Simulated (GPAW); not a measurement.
# Cost against accuracy in the optics of NaCl, part 2 of 2

How far do the settings move the optical read-outs of NaCl?

GPAW 26.7.0; DFT, RPBE, plane-wave PAW (GPAW data sets), scalar-relativistic, RPA, optical limit.

So far, electronic dielectric constant ε∞, mean over x, y and z (by symmetry where fewer were run): step 4 (dielectric function, RPA) 3.05.

**7. Fewer bands**

The geometry of step 4 again, with the band count changed.

How many empty bands does the window need?

This step: DFT, RPBE, plane-wave PAW (GPAW data sets), scalar-relativistic, RPA, optical limit (GPAW 26.7.0).

The input, df.py:

```python
from gpaw.response.df import DielectricFunction

df = DielectricFunction('full.gpw', frequencies={'type': 'nonlinear', 'domega0': 0.03, 'omega2': 8},
                        ecut=80,
                        eta=0.1,
                        nbands=12,
                        txt='df.txt')
for direction in ['x']:
    df.get_dielectric_function(xc='RPA', direction=direction, filename=f'df_{direction}.csv')
```

Run with:

```console
$ OMP_NUM_THREADS=1 python df.py
```

Numbers of over 12 decimals in the logs are rounded to 6 here.

The log of the run:

```text
Using integrator: PointIntegrator
NonLinearFrequencyDescriptor(from 0.000 to 45.181 eV, 452 points)
Nonperiodic BCs:  [False False False]
Using integrator: PointIntegrator
NonLinearFrequencyDescriptor(from 0.000 to 45.181 eV, 452 points)
Nonperiodic BCs:  [False False False]

Calculating chi0 body with:
    Ground state adapter containing:
    Number of spins: 1
    Number of kpoints: 1728
    Number of irreducible kpoints: 84
    Number of completely occupied states: 7
    Number of partially occupied states: 7

    Linear response parametrization:
    q_c: [0.0, 0.0, 0.0]
[...]
Calculating chi0 optical extensions with:
    Ground state adapter containing:
    Number of spins: 1
    Number of kpoints: 1728
    Number of irreducible kpoints: 84
    Number of completely occupied states: 7
    Number of partially occupied states: 7

    Linear response parametrization:
    Number of frequency points: 452
    Planewave cutoff: 80.0
    Number of bands: 12
    Number of planewaves: 33
    Broadening (eta): 0.1
Integrating chi0 head and wings.

Symmetries of q_c:
    Direct symmetries (Uq -> q): 48
    Indirect symmetries (TUq -> q): 0
In total 48 allowed symmetries.

84 groups of equivalent kpoints. 95.138889% reduction.

Integral kind: spectral function wings
```

Elapsed: 2.9 s, on 1 thread of Intel Xeon Platinum 8488C (Sapphire Rapids), shared host; peak memory 0.21 GiB.

Numbers from this step:

```
electronic dielectric constant ε∞, mean over x, y and z (by symmetry where fewer were run) : 2.952
main peak of Im epsilon, first axis                                                        : 10.26 eV
```

The runs together. Table of Im ε by photon energy; read off at these points:

| photon energy (eV) | base run | fewer bands |
| --- | --- | --- |
| 0.0 | 0 | 0 |
| 1.0 | 0.00286 | 0.00276 |
| 2.0 | 0.00603 | 0.00582 |
| 3.0 | 0.00991 | 0.00957 |
| 4.0 | 0.0152 | 0.0147 |
| 5.0 | 0.0233 | 0.0225 |
| 6.0 | 0.0382 | 0.0369 |
| 7.0 | 0.0753 | 0.0725 |
| 8.0 | 0.628 | 0.600 |
| 9.0 | 1.87 | 1.81 |
| 10.0 | 5.66 | 5.48 |
| 10.2 | 6.79 | 6.57 |
| 11.0 | 6.40 | 6.09 |
| 11.2 | 6.81 | 6.50 |
| 12.0 | 3.43 | 3.19 |
| 12.7 | 5.43 | 5.41 |
| 13.0 | 2.20 | 2.19 |
| 13.9 | 5.72 | 5.25 |
| 14.0 | 4.49 | 4.70 |
| 15.0 | 1.25 | - |
| 16.0 | 1.09 | - |
| 17.0 | 1.30 | - |
| 18.0 | 1.40 | - |
| 19.0 | 1.57 | - |
| 19.6 | 6.36 | - |
| 20.0 | 2.16 | - |
| 21.0 | 1.56 | - |
| 22.0 | 0.558 | - |
| 23.0 | 0.302 | - |
| 24.0 | 0.311 | - |

ε∞ goes from 3.05 to 2.95 and the main peak stays at 10.3 eV, at about the same cost with the bands' step included (this step alone took 2.9 s, against 3.6 s).

**8. Broadening, 0.02 eV**

The broadening is typed; it stands in for lifetimes and for the finite mesh, and it sets peak heights.

df.py: that of step 7 with these lines changed.

```diff
@@ -4,4 +4,4 @@
                         ecut=80,
-                        eta=0.1,
-                        nbands=12,
+                        eta=0.02,
+                        nbands=22,
                         txt='df.txt')
```

Run with:

```console
$ OMP_NUM_THREADS=1 python df.py
```

The log of the run:

```text
Using integrator: PointIntegrator
NonLinearFrequencyDescriptor(from 0.000 to 61.014 eV, 490 points)
Nonperiodic BCs:  [False False False]
Using integrator: PointIntegrator
NonLinearFrequencyDescriptor(from 0.000 to 61.014 eV, 490 points)
Nonperiodic BCs:  [False False False]

Calculating chi0 body with:
    Ground state adapter containing:
    Number of spins: 1
    Number of kpoints: 1728
    Number of irreducible kpoints: 84
    Number of completely occupied states: 7
    Number of partially occupied states: 7

    Linear response parametrization:
    q_c: [0.0, 0.0, 0.0]
[...]
Calculating chi0 optical extensions with:
    Ground state adapter containing:
    Number of spins: 1
    Number of kpoints: 1728
    Number of irreducible kpoints: 84
    Number of completely occupied states: 7
    Number of partially occupied states: 7

    Linear response parametrization:
    Number of frequency points: 490
    Planewave cutoff: 80.0
    Number of bands: 22
    Number of planewaves: 33
    Broadening (eta): 0.02
Integrating chi0 head and wings.

Symmetries of q_c:
    Direct symmetries (Uq -> q): 48
    Indirect symmetries (TUq -> q): 0
In total 48 allowed symmetries.

84 groups of equivalent kpoints. 95.138889% reduction.

Integral kind: spectral function wings
```

Elapsed: 3.8 s, on 1 thread; peak memory 0.21 GiB.

This step gave:

- electronic dielectric constant ε∞, mean over x, y and z (by symmetry where fewer were run): 3.053

The sum runs over mesh points 0.18 Å⁻¹ apart with no interpolation, so peaks are partly noise of the mesh and static values carry its error.

The Im ε has structure finer than the step of the table below, so its rows give means over 1 eV, whole bins alone (the curve runs from 0 to 25.0 eV). Peaks (eV: height): base run 10.2: 6.96, 11.2: 6.88, 12.7: 5.68, 13.9: 6.13, 15.5: 2.76, 19.6: 6.67; broadening, 0.02 eV 10.2: 8.75, 11.2: 8.20, 11.3: 8.15, 12.7: 7.64, 13.9: 9.45, 14.5: 4.80, 19.6: 13.5.

The runs together. Table of Im ε by photon energy; means over each step:

| photon energy (eV) | base run | broadening, 0.02 eV |
| --- | --- | --- |
| 1 | 0.00287 | 5.7e-4 |
| 2 | 0.00606 | 0.00121 |
| 3 | 0.00997 | 0.00199 |
| 4 | 0.0153 | 0.00306 |
| 5 | 0.0236 | 0.00483 |
| 6 | 0.0391 | 0.00828 |
| 7 | 0.0795 | 0.0177 |
| 8 | 0.697 | 0.613 |
| 9 | 2.23 | 2.20 |
| 10 | 5.28 | 5.51 |
| 11 | 6.19 | 6.44 |
| 12 | 3.85 | 3.65 |
| 13 | 3.26 | 3.30 |
| 14 | 3.91 | 4.14 |
| 15 | 1.90 | 1.76 |
| 16 | 1.44 | 1.41 |
| 17 | 1.27 | 1.25 |
| 18 | 1.38 | 1.37 |
| 19 | 1.96 | 1.85 |
| 20 | 2.97 | 3.42 |
| 21 | 1.37 | 1.36 |
| 22 | 0.651 | 0.591 |
| 23 | 0.334 | 0.293 |
| 24 | 0.341 | 0.322 |

ε∞ stays at 3.05, at about the same cost with the bands' step included (this step alone took 3.8 s, against 3.6 s).

**9. The ladder**

Missteps, static runs and runs along another axis are left out of this table.

Times include the step that made the bands; memory is that of the last step alone.

Times are for 1 thread of Intel Xeon Platinum 8488C (Sapphire Rapids), shared host. Results by setting:

```
no.                                    run  electronic dielectric constant ε∞, mean over x, y and z (by symmetry where fewer were run)  time  memory (GiB)
  1               dielectric function, RPA                                                                                       3.052  14 s          0.21
  2             local-field cutoff, 100 eV                                                                                       3.047  14 s          0.26
  3                            fewer bands                                                                                       2.952  13 s          0.21
  4  broadening, 0.02 eV (k not converged)                                                                                       3.053  14 s          0.21
```

**10. Outcome**

```yaml
electronic_dielectric_constant_eps_infinity_mean_over_x_y_and_z_by_symmetry_where_fewer_were_run_rpa: 3.05
main_peak_of_im_epsilon_first_axis: 10.3 eV
```

**Reading.** ε∞, missteps apart, moves most in “fewer bands” (-3 %). It changes by under 1 % in “local-field cutoff, 100 eV” and “broadening, 0.02 eV”. On the mesh the gap is 4.62 eV and the least direct gap 4.62 eV. Across the runs of step 9 the electronic dielectric constant ε∞, mean over x, y and z (by symmetry where fewer were run) runs from 2.95 (fewer bands) to 3.05 (broadening, 0.02 eV (k not converged)). Excitons and phonon-assisted transitions are missing; RPBE gaps are as a rule too small, which pulls the onset down and ε∞ up. The sum runs over mesh points, so small or evenly spaced maxima can still be ripples of the mesh.

[Machine, clock and banner lines and Python warnings are left out of the logs.]

[Logs are printed without paths, hosts, clocks, repeated set-up lines and the standing remarks that a program may print on its own settings, such as how far it seeks lower states.]

[Hosts, paths, dates, database ids (printed as entryN), source tags and the programs' standing remarks are cut or masked in the printed files.]
